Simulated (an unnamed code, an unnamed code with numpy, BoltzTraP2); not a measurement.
**LiF: polar coupling, polarons and model mobilities**

Wanted: Fröhlich constants, polaron energies and a first estimate of mobilities in LiF. The cell was relaxed beforehand at this level; its volume lies 5.1 % under that of the starting entry.

Calculated with the unnamed code; DFT LDA, scalar-relativistic, plane waves, PAW.

## 1. The starting structure

Symmetry: P6_3mc, No. 186, hexagonal system. The conventional cell has a = 3.029 Å, b = 3.029 Å, c = 4.659 Å, α = 90.00°, β = 90.00°, γ = 120.00°. Li has 4 F at 1.82 to 1.83 Å nearest. Nearest to F lie 4 Li at 1.82 to 1.83 Å. Farther neighbours and most contacts between anions are not listed.

## 2. Tighter thresholds

The runs that follow take small differences, which need a base closer to rest than an ordinary relaxation gives.

File input.yaml:

```yaml
crystal:
  lattice:
    - [3.0293214283, 0.0, 0.0]
    - [-1.5146607141, 2.6234693131, 0.0]
    - [0.0, 0.0, 4.6590731672]
  atoms:
    - { symbol: Li, position: [0.3333333333, 0.6666666667, 0.3839139501] }
    - { symbol: Li, position: [0.6666666667, 0.3333333333, 0.8839139501] }
    - { symbol: F, position: [0.3333333333, 0.6666666667, 0.9910840499] }
    - { symbol: F, position: [0.6666666667, 0.3333333333, 0.4910840499] }
kpoints:
  mp_grid: { grid: [9, 9, 6] }
hamiltonian:
  xc: lda
scf:
  occupations: { method: fixed }
output:
  forces: true
  stress: true
  eigenvalues: true
relax:
  adjacent_minimum: "off"
  f_tol: 0.001
  max_steps: 60
  cell: { stress_tol: 0.01 }
```

Run with:

```console
$ dft run input.yaml --threads 2 --pin off --max-ram 5120MiB --backend cpu --events-out ev --progress --plain --runs-dir out
```

Numbers of over 12 decimals in the logs are rounded to 6 here.

Log:

```text
Engine: dft, aarch64-unknown-linux-gnu
Pseudopotentials: kind: paw
Pseudopotential: Li, paw, valence charge 3, recommended cutoff 420 eV (normal), Li.paw
Pseudopotential: F, paw, valence charge 7, recommended cutoff 420 eV (normal), F.paw
Functional definition: SPW92
  exchange = slater_x
  correlation = pw_c
Crystal: 4 atoms, lattice volume = 37.027 Å³
Basis set: ecut = 420 eV, 711 PW (Γ)
[...]
cell:  # Å, volume = 37.0208 Å³
    - [3.030517, -2.887897128788377e-11, 0]
    - [-1.515259, 2.624505, 0]
    - [0, 0, 4.654587]
  atoms:
    - { symbol: Li, position: [0.333333, 0.666667, 0.384116] }
    - { symbol: Li, position: [0.666667, 0.333333, 0.884116] }
    - { symbol: F, position: [0.333333, 0.666667, 0.990882] }
    - { symbol: F, position: [0.666667, 0.333333, 0.490882] }
[key lines of the parts left out:]
SCF converged after 4 iterations
Free energy (F): -1997.209238 eV
Fermi energy:    -0.709567 eV
P = ⅓ Tr σ = -0.0009 GPa (-0.009 kbar)
```

Wall time 8.4 s (2 threads of Arm Neoverse V2, shared host); peak memory 0.31 GiB; 16 s of CPU time.

Little changed from the start: no atom moved by 0.005 Å and no cell edge by 0.1 %.

Numbers from this step:

* free energy: -1997.2092 eV
* pressure: -9.40e-4 GPa
* energy per atom: -499.3023 eV
* volume per atom: 9.255 Å³
* VBM k: 0, 0, 0
* CBM k: 0, 0, 0
* gap on the ground-state mesh: 7.836 eV
* direct gap on the ground-state mesh: 7.836 eV

## 3. Curvature at the band edges

Central differences along 13 directions give the curvature at each extremum. Two step lengths are used, which the caption names.

File input.yaml:

```yaml
crystal:
  lattice:
    - [3.0305173268, 0.0, 0.0]
    - [-1.5152586634, 2.6245049916, 0.0]
    - [0.0, 0.0, 4.6545873751]
  atoms:
    - { symbol: Li, position: [0.3333333333, 0.6666666667, 0.384115548] }
    - { symbol: Li, position: [0.6666666667, 0.3333333333, 0.884115548] }
    - { symbol: F, position: [0.3333333333, 0.6666666667, 0.990882452] }
    - { symbol: F, position: [0.6666666667, 0.3333333333, 0.490882452] }
kpoints:
  mp_grid: { grid: [9, 9, 6] }
hamiltonian:
  xc: lda
scf:
  occupations: { method: gaussian, width: 0.01 }
  n_extra_bands: 10
output:
  eigenvalues: true
  eigenstates:
    kpoints:
      - [0.0, 0.0, 0.0]
      - [0.003858575, -0.001929287, 0.0]
      - [0.0, 0.003341624, 0.0]
      - [0.0, 0.0, 0.005926405]
      - [0.002728424, 0.000998673, 0.0]
      - [0.002728424, -0.003727097, 0.0]
      - [0.002728424, -0.001364212, 0.004190601]
      - [0.002728424, -0.001364212, -0.004190601]
      [... 98 more points cut here ...]
checkpoint:
  read: start.run
  write: ck
  compress: false
  write_wavefunctions: false
  write_every: 100000
```

Log:

```text
[...]
Crystal: 4 atoms, lattice volume = 37.021 Å³
Basis set: ecut = 420 eV, 711 PW (Γ)
Bands: 20, of which v1, the nominal top of the filled ones, is band 10 counted from 1 (9 counted from 0)
Symmetry: 12 space group operations
[...]
k-points: 48 of 486 (time reversal used)
[...]
--- Band table (eV; the first three rows and the last of 48) ---
  k-point 0: bands = [... 6 lower, -1.3420, -0.9501, -0.9501, -0.7096, 7.1260, 11.5408, 14.9967, 17.7068, ... 6 higher]
  k-point 1: bands = [... 6 lower, -1.3161, -0.9772, -0.9772, -0.8984, 7.3491, 11.0277, 15.4383, 17.7108, ... 6 higher]
  k-point 2: bands = [... 6 lower, -1.2449, -1.2449, -1.0489, -1.0489, 7.9728, 9.9815, 16.2995, 17.7793, ... 6 higher]
  k-point 47: bands = [... 6 lower, -2.2424, -2.2424, -1.1290, -1.1290, 11.7315, 11.7315, 12.7788, 12.7788, ... 6 higher]
[key lines of the parts left out:]
SCF converged after 2 iterations
Free energy (F): -1997.209238 eV
Fermi energy:    3.208207 eV
```

Wall time 3.7 s (2 threads); peak memory 0.29 GiB; 7.2 s of CPU time.

Numbers from this step:

```yaml
gap: 7.835 eV
least_direct_gap_at_the_extrema: 7.835 eV
```

Principal masses from central differences at 0.008 and 0.03 1/Å; none where several bands meet, where no mass tensor could be fitted or where the gap at the point is too small for a parabola. Band extrema:

```
      band  point  k1  k2  k3  valleys in the zone  degeneracy  E - E_VBM (eV)  direct gap there (eV)  m1 (m_e)  m2 (m_e)  m3 (m_e)  DOS mass of one valley (m_e)  conductivity mass (m_e)  non-parabolicity (1/eV)
conduction      Γ   0   0   0                    1           1           7.835                  7.835     0.847     0.882     0.882                          0.87                     0.87                        -
   valence      Γ   0   0   0                    1           1               0                  7.835     0.995      6.16       6.2                          3.36                     2.26                        -
```

The refined gap is 7.835 eV, within a few meV of the value on the ground-state mesh.

## 4. Deformation potentials

Levels of different cells share no zero. Differences between bands need none; single edges are taken against the potential at the nuclei and a deep semicore band.

This step: DFT LDA, scalar-relativistic, plane waves, PAW (unnamed code with numpy post-processing).

Numbers from this step:

* conduction volume potential: -3.275 eV, from the deepest semicore band
* valence volume potential: 2.274 eV, from the deepest semicore band
* longitudinal constants: 95.5, 95.5, 66.9 GPa, along x, y and z of the run's Cartesian frame, ions relaxed
* modulus for uniform scaling (Voigt): 65.5 GPa
* bulk modulus: 62.4 GPa
* volume deformation potential of the gap: -5.548 eV, dE_gap/dlnV
* pressure coefficient of the gap: 70.1 meV/GPa

Central differences at +-0.005; hydro per unit volume strain; mean over a degenerate set; potential at the nuclei: smooth potential under a Gaussian of 0.2 Å, mean over atoms; neither reference gives absolute potentials. Deformation, by row:

```csv
strain,band,point,kx (Å⁻¹),ky (Å⁻¹),kz (Å⁻¹),"dE/d(strain), from the electrostatic potential at the nuclei (eV)",the same from the deepest semicore band (eV),lowest branch less the mean (eV),highest branch less the mean (eV)
hydro,conduction,Γ,0,0,0,-4.476,-3.275,-,-
hydro,valence,Γ,0,0,0,1.073,2.274,-,-
xx,conduction,Γ,0,0,0,-4.389,-3.054,-,-
xx,valence,Γ,0,0,0,2.448,3.782,-,-
zz,conduction,Γ,0,0,0,-4.652,-3.724,-,-
zz,valence,Γ,0,0,0,-1.718,-0.79,-,-
```

One per cent more volume, by uniform scaling, moves the gap of 7.84 eV by -55 meV.

## 5. Zone-centre phonons and dielectric response

Polar scattering is set by the two dielectric constants and the longitudinal optical modes, which linear response at the zone centre gives.

This step: DFT LDA, scalar-relativistic, plane waves, PAW (unnamed code).

input.yaml, the sections that differ from step 3:

```yaml
scf:
  occupations: { method: fixed }
output:
  eigenvalues: true
phonons:
  method: dfpt
  dielectric: true
  rigid_motions: translations
# crystal, kpoints, hamiltonian: as in step 3
# checkpoint: removed
```

Log:

```text
[...]
Crystal: 4 atoms, lattice volume = 37.021 Å³
Basis set: ecut = 420 eV, 711 PW (Γ), exchange–correlation on 48×48×64 points (8 copies of the dense FFT grid, shifted against one another)
Bands: 14, of which v1, the nominal top of the filled ones, is band 10 counted from 1 (9 counted from 0)
[... 1 set-up line as in the run before ...]
k-points: 140 of 486 (irreducible under 2 space group operations, time reversal used)
[...]
optical modes at Γ + LO–TO along q̂ = [1.0000, 0.0000, 0.0000]:
      ω (cm⁻¹)  modes    IR ((D/Å)²/amu)
[...]
optical modes at Γ + LO–TO along q̂ = [0.0000, 1.0000, 0.0000]:
      ω (cm⁻¹)  modes    IR ((D/Å)²/amu)
[...]
optical modes at Γ + LO–TO along q̂ = [0.0000, 0.0000, 1.0000]:
      ω (cm⁻¹)  modes    IR ((D/Å)²/amu)
[...]
498.23      2             0.0000
        498.27      2            17.0161
        554.96      1             0.0000
        669.98      1             8.9036
[key lines of the parts left out:]
SCF converged after 7 iterations
Free energy (F): -1997.209239 eV
Fermi energy:    -0.709562 eV
```

The job ended after 25 s (2 threads; peak memory 0.53 GiB).

This step gave:

```yaml
point_group: 6mm
```

ε∞:

```
1.94 0.00 0.00
0.00 1.94 0.00
0.00 0.00 1.95
```

ε₀ (ions relaxed, fixed cell):

```
3.91 0.00 0.00
0.00 3.91 0.00
0.00 0.00 4.71
```

Born charge (rows field, columns displacement) (e), principal values of the symmetric part by kind of site:

```
atom  atoms with these values      low   middle     high     mean
 Li1                        2   0.9681   0.9681   0.9904   0.9755
  F3                        2  -0.9904  -0.9681  -0.9681  -0.9755
```

In full for F3:

```
-0.9681  0.0000  0.0000
 0.0000 -0.9681  0.0000
 0.0000  0.0000 -0.9904
```

No LO-TO term; unit eigenvectors of the mass-weighted matrix. Modes at Γ, with each element's share of the kinetic energy:

```
mode  frequency (cm⁻¹)  symmetry  Li %  F %
   1               0.0         -    27   73
   2               0.0         -    27   73
   3               0.0         -    27   73
   4             152.7        E2    24   76
   5             152.7        E2    24   76
   6             361.2        B1     0  100
   7             431.4        A1    73   27
   8             498.2         -    76   24
   9             498.2         -    76   24
  10             498.3         -    73   27
  11             498.3         -    73   27
  12             555.0        B1   100    0
```

Displacements in mode 5 (152.7 cm⁻¹), the largest set to 1:
```
Li1  0.92  0.00  0.00
Li2 -0.92  0.00  0.00
F3  -1.00  0.00  0.00
F4   1.00  0.00  0.00
```

Displacements in mode 9 (498.2 cm⁻¹), the largest set to 1:
```
Li1  1.00  0.00  0.00
Li2 -1.00  0.00  0.00
F3   0.34  0.00  0.00
F4  -0.34  0.00  0.00
```

The ions raise the dielectric constant from 1.94 to 4.18, as means over the axes. At Γ itself the modes leave out the LO-TO term; with it the longitudinal polar modes lie above their transverse partners.

## 6. Polaron and mobility models

The masses and dielectric data now enter closed formulas: Feynman's polaron for polar coupling.

This step: DFT LDA, scalar-relativistic, plane waves, PAW (unnamed code with numpy post-processing).

Isotropic Froehlich model, one effective LO mode; binding, v, w, mass and radius near 0 K, while the mobility takes v and w at 300 K. Polarons, by row:

```csv
carrier,Froehlich alpha,alpha hw (meV),Feynman binding energy (meV),v,w,model mass v²/w² (band masses),radius (Å),Hellwarth mobility at 300 K (cm²/Vs)
electron,3.23,279,294,3.43,2.46,1.95,9.55,11.2
hole,6.35,548,624,5.06,1.72,8.64,2.97,1.02
```

Polar modes alone. Electron mobility, Hellwarth polaron against temperature:

```csv
temperature (K),"electron mobility, Hellwarth polaron (cm²/Vs)"
100,3520
150,180
200,43.4
300,11.2
400,5.9
500,4.1
700,2.79
```

Polar modes alone. Hole mobility, Hellwarth polaron against temperature:

```csv
temperature (K),"hole mobility, Hellwarth polaron (cm²/Vs)"
100,326
150,18
200,4.35
300,1.02
400,0.487
500,0.319
700,0.216
```

Formulas: α = (e²/4πε₀ħ)(1/ε∞ − 1/ε₀)√(m/2ħω) with the density-of-states mass of one valley; Feynman's variational v and w at temperature (Ōsaka), with Hellwarth's mobility on the conductivity mass; acoustic rate ∝ D² kT g(E)/C; Brooks–Herring impurities; elastic rates added at each energy, and the polar term solved with its in-scattering on Rode's ladder of energies E ± ħω; hydrogenic level 13.6 eV · m/ε₀² on the conductivity mass.

The models took:

| Property | Result |
| --- | --- |
| masses from | DFT LDA, scalar-relativistic, plane waves, PAW  |
| coupling from | DFT LDA, scalar-relativistic, plane waves, PAW  |
| ε∞ | 1.941  |
| ε static | 4.176  |
| LO energy | 86.23 meV, effective (Hellwarth-Biaggio B) |
| longitudinal modulus | 86 GPa |
| potential reference | deepest semicore band  |
| electron DOS mass | 0.87 m_e, one valley and band |
| electron conductivity mass | 0.87 m_e |
| electron valleys or bands | 1  |
| hole DOS mass | 3.36 m_e, one valley and band |
| hole conductivity mass | 2.26 m_e |
| hole valleys or bands | 1  |

## 7. What came out

| Property | Result |
| --- | --- |
| electron polaron | α = 3.23, binding 294 meV, Hellwarth mobility (polar modes) 11.2 cm²/Vs at 300 K |
| hole polaron | α = 6.35, binding 624 meV, Hellwarth mobility (polar modes) 1.02 cm²/Vs at 300 K |

In words: The electron couples with intermediate strength. The hole couples strongly (α over 6): the continuum model fails near the lattice spacing, and a small polaron is likely. No relaxation-time mobility is given for the electron: its polar coupling is too strong for a scattering picture. No relaxation-time mobility is given for the hole: its polar coupling is too strong for a scattering picture. The continuum model cannot tell whether a carrier traps itself on a few atoms, as holes do in many halides and oxides. The polaron radius of the hole lies under the size of the cell, where the continuum picture fails. The pressure coefficient in the table follows from the strain along each axis, since pressure strains this cell unevenly. The masses differ strongly by direction, which one averaged mobility hides. These are closed-form models on parabolic, isotropic bands, good for trends. They leave out intervalley, optical deformation and piezoelectric scattering, so where polar coupling is weak the mobilities can be several times too high, for holes up to ten times. Semilocal functionals usually give gaps that are too small, and light masses that are too light along with them. Heavy hole masses rest on level differences of a few meV, which the changing plane-wave count disturbs at this cutoff; they can be off by a quarter. Below cubic symmetry pressure strains the axes unequally, so the pressure coefficient is built from the potentials along the axes and differs from −a/B.

[Launcher and loader lines and one remark on files are left out of these logs.]

[Logs are printed without paths, hosts, clocks, repeated set-up lines and the standing remarks that a program may print on its own settings, such as how far it seeks lower states.]

[Hosts, paths, dates, database ids (printed as entryN), source tags and the programs' standing remarks are cut or masked in the printed files.]
